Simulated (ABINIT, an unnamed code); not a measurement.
## BaSnF6 (R-3): G0W0 on several meshes in ABINIT

Aim: the GW shift of BaSnF6 (R-3) against the k mesh.

Program: ABINIT 10.8.3. Level of theory: PBEsol and many-body steps on it, plane waves. Results are calculated unless marked as measured.

### 1. Set-up

Symmetry: R-3, No. 148, trigonal system. The conventional cell has a = 7.403 Å, b = 7.403 Å, c = 7.406 Å, α = 90.00°, β = 90.00°, γ = 120.00°. Ba has 12 F at 2.80 to 2.93 Å nearest. Nearest to Sn lie 6 F at 1.98 Å. Nearest to F lie 1 Sn at 1.98 Å and 2 Ba at 2.80 to 2.93 Å. Farther neighbours and most contacts between anions are not listed.

The cell and positions are those that the Materials Project relaxed with its own functionals (PBE, PBE+U or r2SCAN), kept fixed. Spin-orbit coupling is left out unless a step names it.

### 2. Empty states on the mesh, 2×2×2 mesh, 245 bands

This step: ABINIT 10.8.3; DFT, PBEsol, plane waves, norm-conserving pseudopotentials.

The sums over transitions need many empty states on a uniform mesh; this step solves for them.

The input, run.abi:

```
acell 3*1.0 Angstrom
rprim 
  3.701286472037 2.136938740979 2.468737320700
  -3.701286472037 2.136938740979 2.468737320700
  0.000000000000 -4.273877481957 2.468737320700
ntypat 3
znucl 56 50 9
natom 8
typat 1 2 3 3 3 3 3 3
xred 
  0.000000000000 0.000000000000 0.000000000000
  0.500000000000 0.500000000000 0.500000000000
  0.270237980000 0.163880790000 0.569378450000
  0.569378450000 0.270237980000 0.163880790000
  0.836119210000 0.430621550000 0.729762020000
  0.430621550000 0.729762020000 0.836119210000
  0.729762020000 0.836119210000 0.430621550000
  0.163880790000 0.569378450000 0.270237980000
pp_dirpath "pseudos"
pseudos "Ba.upf, Sn.upf, F.upf"
ecut 36
ngkpt 2 2 2
nshiftk 1
shiftk 0 0 0
kptopt 1
chksymbreak 0
iscf -2
irdden 1
istwfk *1
nband 245
nbdbuf 22
tolwfr 1e-09
nstep 60
prtvol 0
indata_prefix "in"
outdata_prefix "out"
tmpdata_prefix "tmp"
```

Launch:

```bash
OMP_NUM_THREADS=1 mpirun -n 4 abinit run.abi > log
```

Numbers of over 12 decimals in the logs are rounded to 6 here.

Output:

```text
.Version 10.8.3 of ABINIT. v10.8.2 released Aug 2026.

 Symmetries : space group R-3 (#148); Bravais hR (rhombohedral)
[... echo of the input left out ...]
== DATASET  1 ==================================================================
-   mpi_nproc: 4, omp_nthreads: 1 (-1 if OMP is not activated)

--- !DatasetInfo
iteration_state: {dtset: 1, }
dimensions: {natom: 8, nkpt: 4, mband: 245, nsppol: 1, nspinor: 1, nspden: 1, mpw: 8173, }
cutoff_energies: {ecut:  36.0, pawecutdg:  -1.0, }
[...]
2.85583    2.87703    2.87703    2.88518    2.88937    2.88937    2.94540    2.95445
   2.95445    2.95808    2.95808    2.97976    2.99507    3.01412    3.01414    3.04491
   3.06868    3.07085    3.08828    3.10692    3.11240
 prteigrs : prtvol=0 or 1, do not print more k-points.

== END DATASET(S) ==============================================================
================================================================================

 -outvars: echo values of variables after computation  --------
            nband         245
             nkpt           4
          spgroup         148
 [... the other variables as echoed above ...]

 Calculation completed.
```

It took 86 s on 4 MPI ranks of Arm Neoverse V2, shared host; peak memory 0.53 GiB.

This step gave:

```
gap                                                           : 5.296 eV
k of the valence top                                          : 0.5, 0, 0
k of the conduction bottom                                    : 0, 0, 0
least direct gap                                              : 5.308 eV
k points computed                                             : 4
lowest point of the top converged band, above the valence top : 76.5113 eV
```

On this mesh the gap is 5.296 eV.

The density comes from a self-consistent run that is not shown.

### 3. Screening, 2×2×2 mesh, 110 bands, screening to 114.3 eV

The RPA dielectric matrix is built and inverted for each q.

This step: RPA screening on PBEsol, plane waves, norm-conserving pseudopotentials.

run.abi, as its differences from that of step 2:

```diff
@@ -26,10 +26,11 @@
 chksymbreak 0
-iscf -2
-irdden 1
 istwfk *1
-nband 245
-nbdbuf 22
-tolwfr 1e-09
-nstep 60
-prtvol 0
+occopt 1
+irdwfk 1
+optdriver 3
+nband 110
+ecuteps 4.2
+inclvkb 2
+awtr 1
+symchi 1
 indata_prefix "in"
```

Output:

```text
.Version 10.8.3 of ABINIT. v10.8.2 released Aug 2026.

 Symmetries : space group R-3 (#148); Bravais hR (rhombohedral)
[... echo of the input left out ...]
== DATASET  1 ==================================================================
-   mpi_nproc: 4, omp_nthreads: 1 (-1 if OMP is not activated)

--- !DatasetInfo
iteration_state: {dtset: 1, }
dimensions: {natom: 8, nkpt: 4, mband: 110, nsppol: 1, nspinor: 1, nspden: 1, mpw: 8173, }
cutoff_energies: {ecut:  36.0, pawecutdg:  -1.0, }
electrons: {nelect:   6.60000000E+01, charge:   0.00000000E+00, occopt:   1.00000000E+00, tsmear:   1.00000000E-02, }

 SCREENING: Calculation of the susceptibility and dielectric matrices

 Based on a program developped by R.W. Godby, V. Olevano, G. Onida, and L. Reining.
 Incorporated in ABINIT by V. Olevano, G.-M. Rignanese, and M. Torrent.
.Using double precision arithmetic ; gwpc =  8

[... cell and pseudopotentials left out ...]
--------------------------------------------------------------------------------

 ==== K-mesh for the wavefunctions ====
 Number of points in the irreducible wedge :     4
[... list of points left out ...]
 Together with  6 symmetry operations and time-reversal symmetry
 yields     8 points in the full Brillouin Zone.

 ==== Q-mesh for the screening function ====
 Number of points in the irreducible wedge :     4
[... list of points left out ...]
 Together with  6 symmetry operations and time-reversal symmetry
 yields     8 points in the full Brillouin Zone.

 setmesh: FFT mesh size selected  =    36x   36x   36
          total number of points  =        46656

 vcoul_init : cutoff-mode = AUXILIARY_FUNCTION
 q-points for optical limit:   1
     1)      0.000010    0.000020    0.000030

- screening: taking advantage of time-reversal symmetry
- Maximum band index for partially occupied states nbvw = 33
- Remaining bands to be divided among processors   nbcw = 77
- Number of bands treated by each node ~19

 Number of electrons calculated from density =   66.0000; Expected =   66.0000
 average of density, n =  0.083479
 r_s =    1.4194
 omega_plasma =   27.8704 [eV]

 calculating chi0 at frequencies [eV] :
  1    0.000000E+00    0.000000E+00
  2    0.000000E+00    2.787044E+01

--------------------------------------------------------------------------------
  q-point number  1        q = ( 0.000000, 0.000000, 0.000000) [r.l.u.]
--------------------------------------------------------------------------------
[... chi0 elements left out ...]
 For q-point:  0.000010 0.000020 0.000030
  dielectric constant =   2.4230
  dielectric constant without local fields =   2.6404

  Average fulfillment of the sum rule on Im[epsilon] for q-point    1 :     40.38  [%]
[... wings left out ...]
  q-point number  2        q = ( 0.500000, 0.000000, 0.000000) [r.l.u.]
--------------------------------------------------------------------------------
[... chi0 elements left out ...]
  Average fulfillment of the sum rule on Im[epsilon] for q-point    2 :     47.62  [%]

 [... 2 further q-points ...]
```

Run time: 31 s. Hardware: 4 MPI ranks; peak memory 1.3 GiB.

This step gave:

```yaml
eps_infinity_with_local_fields_on_this_mesh_along_the_program_s_q_direction: 2.423
the_same_without_local_fields: 2.640
plasma_frequency: 27.87 eV
plane_waves_in_the_screening_matrix: 335
```

Local fields lower ε∞ by 8 %. On a Γ-centred mesh this coarse the value itself is usually too large, while a short band sum pulls it down.

### 4. 2×2×2

The self-energy is evaluated for the states that the input lists, and the levels follow from it, in one-shot runs by the linearised quasiparticle equation.

This step: G0W0 on PBEsol, plane waves, norm-conserving pseudopotentials.

run.abi, as its differences from that of step 3:

```diff
@@ -29,8 +29,17 @@
 irdwfk 1
-optdriver 3
+optdriver 4
 nband 110
+gwcalctyp 0
+ecutsigx 36
+symsigma 1
+nkptgw 2
+kptgw 
+  0.5000000000 0.0000000000 0.0000000000
+  0.0000000000 0.0000000000 0.0000000000
+bdgw 
+  32 35
+  31 36
 ecuteps 4.2
-inclvkb 2
-awtr 1
-symchi 1
+irdscr 1
+ppmodel 1
 indata_prefix "in"
```

Output:

```text
.Version 10.8.3 of ABINIT. v10.8.2 released Aug 2026.

 Symmetries : space group R-3 (#148); Bravais hR (rhombohedral)
[... echo of the input left out ...]
== DATASET  1 ==================================================================
-   mpi_nproc: 4, omp_nthreads: 1 (-1 if OMP is not activated)

--- !DatasetInfo
iteration_state: {dtset: 1, }
dimensions: {natom: 8, nkpt: 4, mband: 110, nsppol: 1, nspinor: 1, nspden: 1, mpw: 8173, }
cutoff_energies: {ecut:  36.0, pawecutdg:  -1.0, }
electrons: {nelect:   6.60000000E+01, charge:   0.00000000E+00, occopt:   1.00000000E+00, tsmear:   1.00000000E-02, }

 SIGMA: Calculation of the GW corrections

 Based on a program developped by R.W. Godby, V. Olevano, G. Onida, and L. Reining.
 Incorporated in ABINIT by V. Olevano, G.-M. Rignanese, and M. Torrent.
.Using double precision arithmetic ; gwpc =  8

[... cell and pseudopotentials left out ...]
--------------------------------------------------------------------------------

 ==== K-mesh for the wavefunctions ====
 Number of points in the irreducible wedge :     4
[... list of points left out ...]
 Together with  6 symmetry operations and time-reversal symmetry
 yields     8 points in the full Brillouin Zone.

 ==== Q-mesh for screening function ====
 Number of points in the irreducible wedge :     4
[... list of points left out ...]
 Together with  6 symmetry operations and time-reversal symmetry
 yields     8 points in the full Brillouin Zone.

 vcoul_init : cutoff-mode = AUXILIARY_FUNCTION
 q-points for optical limit:   1
     1)      0.000010    0.000020    0.000030
 setmesh: FFT mesh size selected  =    50x   50x   50
          total number of points  =       125000

 Number of electrons calculated from density =   66.0000; Expected =   66.0000
 average of density, n =  0.083479
 r_s =    1.4194
 omega_plasma =   27.8704 [eV]

 === KS Band Gaps ===
  >>>> For spin  1
   Minimum direct gap =   5.3077 [eV], located at k-point      :   0.0000  0.0000  0.0000
   Fundamental gap    =   5.2959 [eV], Top of valence bands at :   0.5000  0.0000  0.0000
                                       Bottom of conduction at :   0.0000  0.0000  0.0000
 SIGMA fundamental parameters:
 PLASMON POLE MODEL  1
 number of plane-waves for SigmaX                 8173
 number of plane-waves for SigmaC and W            335
 number of plane-waves for wavefunctions          8173
 number of bands                                   110
 number of independent spin polarizations            1
 number of spinorial components                      1
 number of k-points in IBZ                           4
 number of q-points in IBZ                           4
 number of symmetry operations                       6
 number of k-points in BZ                            8
 number of q-points in BZ                            8
 number of frequencies for dSigma/dE                 9
 frequency step for dSigma/dE [eV]                0.25
 number of omega for Sigma on real axis              0
 max omega for Sigma on real axis  [eV]           0.00
 zcut for avoiding poles [eV]                     0.10

 EPSILON^-1 parameters (SCR file):
 dimension of the eps^-1 matrix on file            335
 dimension of the eps^-1 matrix used               335
 number of plane-waves for wavefunctions          8173
 number of bands                                   110
 number of q-points in IBZ                           4
 number of frequencies                               2
 number of real frequencies                          1
 number of imag frequencies                          1

 matrix elements of self-energy operator (all in [eV])

 Perturbative Calculation

--- !SelfEnergy_ee
iteration_state: {dtset: 1, }
kpoint     : [   0.500,    0.000,    0.000, ]
spin       : 1
KS_gap     :    6.419
QP_gap     :   10.427
Delta_QP_KS:    4.008
data: !SigmaeeData |
     Band     E0 <VxcDFT>   SigX SigC(E0)      Z dSigC/dE  Sig(E)    E-E0       E
       32   0.187 -22.587 -30.231   5.634   0.801  -0.249 -24.197  -1.610  -1.423
       33   0.323 -22.681 -30.379   5.673   0.802  -0.247 -24.305  -1.624  -1.300
       34   6.742 -18.621 -13.830  -1.989   0.851  -0.175 -16.236   2.385   9.127
       35   9.169 -11.620  -6.766  -2.738   0.878  -0.139  -9.762   1.858  11.027

--- !SelfEnergy_ee
iteration_state: {dtset: 1, }
kpoint     : [   0.000,    0.000,    0.000, ]
spin       : 1
KS_gap     :    5.308
QP_gap     :    8.960
Delta_QP_KS:    3.652
data: !SigmaeeData |
     Band     E0 <VxcDFT>   SigX SigC(E0)      Z dSigC/dE  Sig(E)    E-E0       E
       31   0.242 -22.696 -30.261   5.595   0.802  -0.247 -24.276  -1.580  -1.339
       32   0.242 -22.696 -30.261   5.595   0.802  -0.247 -24.276  -1.580  -1.339
       33   0.312 -22.543 -30.322   5.704   0.802  -0.248 -24.207  -1.664  -1.352
       34   5.619 -15.649 -11.132  -2.217   0.865  -0.157 -13.660   1.989   7.608
       35  10.112 -12.037  -6.792  -2.797   0.875  -0.143  -9.895   2.142  12.254
       36  10.112 -12.037  -6.792  -2.797   0.875  -0.143  -9.895   2.142  12.254

== END DATASET(S) ==============================================================
================================================================================

 -outvars: echo values of variables after computation  --------
           etotal      0.0000000000E+00
            nband         110
             nkpt           4
          spgroup         148
 [... the other variables as echoed above ...]

 Calculation completed.
```

Elapsed: 11 s, on 4 MPI ranks; peak memory 0.89 GiB; 43 s of CPU time.

This step gave:

* G0W0 gap on the points computed: 8.908 eV
* starting gap on the mesh: 5.296 eV
* k of the valence top: 0.5, 0, 0
* k of the conduction bottom: 0, 0, 0
* Z at the valence top: 0.802
* Z at the conduction bottom: 0.865
* least direct G0W0 gap on the computed points: 8.947 eV

The gap on the mesh goes from 5.30 eV to 8.91 eV, a correction of +3.61 eV.

### 5. Empty states on the mesh, 4×4×4 mesh, 120 bands

This step: DFT, PBEsol, plane waves, norm-conserving pseudopotentials.

run.abi, as its differences from that of step 4:

```diff
@@ -21,3 +21,3 @@
 ecut 36
-ngkpt 2 2 2
+ngkpt 4 4 4
 nshiftk 1
@@ -26,20 +26,10 @@
 chksymbreak 0
+iscf -2
+irdden 1
 istwfk *1
-occopt 1
-irdwfk 1
-optdriver 4
-nband 110
-gwcalctyp 0
-ecutsigx 36
-symsigma 1
-nkptgw 2
-kptgw 
-  0.5000000000 0.0000000000 0.0000000000
-  0.0000000000 0.0000000000 0.0000000000
-bdgw 
-  32 35
-  31 36
-ecuteps 4.2
-irdscr 1
-ppmodel 1
+nband 120
+nbdbuf 10
+tolwfr 1e-09
+nstep 60
+prtvol 0
 indata_prefix "in"
```

Output:

```text
.Version 10.8.3 of ABINIT. v10.8.2 released Aug 2026.

 Symmetries : space group R-3 (#148); Bravais hR (rhombohedral)
[... echo of the input left out ...]
== DATASET  1 ==================================================================
-   mpi_nproc: 4, omp_nthreads: 1 (-1 if OMP is not activated)

--- !DatasetInfo
iteration_state: {dtset: 1, }
dimensions: {natom: 8, nkpt: 14, mband: 120, nsppol: 1, nspinor: 1, nspden: 1, mpw: 8174, }
cutoff_energies: {ecut:  36.0, pawecutdg:  -1.0, }
[...]
1.54240    1.54925    1.54925    1.56136    1.60279    1.60279    1.60807    1.64626
   1.64741    1.64741    1.67277    1.67327    1.67327    1.72234    1.72240    1.76445
 prteigrs : prtvol=0 or 1, do not print more k-points.

== END DATASET(S) ==============================================================
================================================================================

 -outvars: echo values of variables after computation  --------
            nband         120
             nkpt          14
          spgroup         148
 [... the other variables as echoed above ...]

 Calculation completed.
```

Wall time 1.9 min (4 MPI ranks); peak memory 0.55 GiB; 7.7 min of CPU time.

Numbers from this step:

| Quantity | Value |
| --- | --- |
| gap | 5.296 eV |
| k of the valence top | 0.5, 0, 0 |
| k of the conduction bottom | 0, 0, 0 |
| least direct gap | 5.308 eV |
| k points computed | 14 |
| lowest point of the top converged band, above the valence top | 42.24 eV |

On this mesh the gap is 5.296 eV.

### 6. Screening, 4×4×4 mesh, 110 bands, screening to 114.3 eV

This step: RPA screening on PBEsol, plane waves, norm-conserving pseudopotentials.

run.abi, as its differences from that of step 5:

```diff
@@ -26,10 +26,11 @@
 chksymbreak 0
-iscf -2
-irdden 1
 istwfk *1
-nband 120
-nbdbuf 10
-tolwfr 1e-09
-nstep 60
-prtvol 0
+occopt 1
+irdwfk 1
+optdriver 3
+nband 110
+ecuteps 4.2
+inclvkb 2
+awtr 1
+symchi 1
 indata_prefix "in"
```

Output:

```text
.Version 10.8.3 of ABINIT. v10.8.2 released Aug 2026.

 Symmetries : space group R-3 (#148); Bravais hR (rhombohedral)
[... echo of the input left out ...]
== DATASET  1 ==================================================================
-   mpi_nproc: 4, omp_nthreads: 1 (-1 if OMP is not activated)

--- !DatasetInfo
iteration_state: {dtset: 1, }
dimensions: {natom: 8, nkpt: 14, mband: 110, nsppol: 1, nspinor: 1, nspden: 1, mpw: 8174, }
cutoff_energies: {ecut:  36.0, pawecutdg:  -1.0, }
electrons: {nelect:   6.60000000E+01, charge:   0.00000000E+00, occopt:   1.00000000E+00, tsmear:   1.00000000E-02, }

 SCREENING: Calculation of the susceptibility and dielectric matrices

 Based on a program developped by R.W. Godby, V. Olevano, G. Onida, and L. Reining.
 Incorporated in ABINIT by V. Olevano, G.-M. Rignanese, and M. Torrent.
.Using double precision arithmetic ; gwpc =  8

[... cell and pseudopotentials left out ...]
--------------------------------------------------------------------------------

 ==== K-mesh for the wavefunctions ====
 Number of points in the irreducible wedge :    14
[... list of points left out ...]
 Together with  6 symmetry operations and time-reversal symmetry
 yields    64 points in the full Brillouin Zone.

 ==== Q-mesh for the screening function ====
 Number of points in the irreducible wedge :    14
[... list of points left out ...]
 Together with  6 symmetry operations and time-reversal symmetry
 yields    64 points in the full Brillouin Zone.

 setmesh: FFT mesh size selected  =    36x   36x   36
          total number of points  =        46656

 vcoul_init : cutoff-mode = AUXILIARY_FUNCTION
 q-points for optical limit:   1
     1)      0.000010    0.000020    0.000030

- screening: taking advantage of time-reversal symmetry
- Maximum band index for partially occupied states nbvw = 33
- Remaining bands to be divided among processors   nbcw = 77
- Number of bands treated by each node ~19

 Number of electrons calculated from density =   66.0000; Expected =   66.0000
 average of density, n =  0.083479
 r_s =    1.4194
 omega_plasma =   27.8704 [eV]

 calculating chi0 at frequencies [eV] :
  1    0.000000E+00    0.000000E+00
  2    0.000000E+00    2.787044E+01

--------------------------------------------------------------------------------
  q-point number  1        q = ( 0.000000, 0.000000, 0.000000) [r.l.u.]
--------------------------------------------------------------------------------
[... chi0 elements left out ...]
 For q-point:  0.000010 0.000020 0.000030
  dielectric constant =   2.4091
  dielectric constant without local fields =   2.6254

  Average fulfillment of the sum rule on Im[epsilon] for q-point    1 :     40.37  [%]
[... wings left out ...]
  q-point number  2        q = ( 0.250000, 0.000000, 0.000000) [r.l.u.]
--------------------------------------------------------------------------------
[... chi0 elements left out ...]
  Average fulfillment of the sum rule on Im[epsilon] for q-point    2 :     53.17  [%]

 [... 12 further q-points ...]
```

Wall time 6.9 min (4 MPI ranks); peak memory 3 GiB.

This step gave:

```
ε∞ with local fields, on this mesh, along the program's q direction : 2.409
the same without local fields                                       : 2.625
plasma frequency                                                    : 27.87 eV
plane waves in the screening matrix                                 : 335
```

(Continued in part 2 of 2.)

[Paths, hosts, dates, memory and timing lines, banners, echoed tables and standing remarks are left out of the program output.]

[Logs are printed without paths, hosts, clocks, repeated set-up lines and the standing remarks that a program may print on its own settings, such as how far it seeks lower states.]

[Runs of the session that timed out or met a known fault of the program may be left out.]

[Hosts, paths, dates, database ids (printed as entryN), source tags and the programs' standing remarks are cut or masked in the printed files.]

[G0W0 gaps are taken among the corrected bands and points alone; a level outside them can change the order at an edge.]

[Where the unnamed code stands beside ABINIT at settings called matched, ABINIT's density can come from a denser mesh and the files from another edition; pairs whose starting gaps differed by over 0.03 eV were left out, so agreement reads better than it is.]
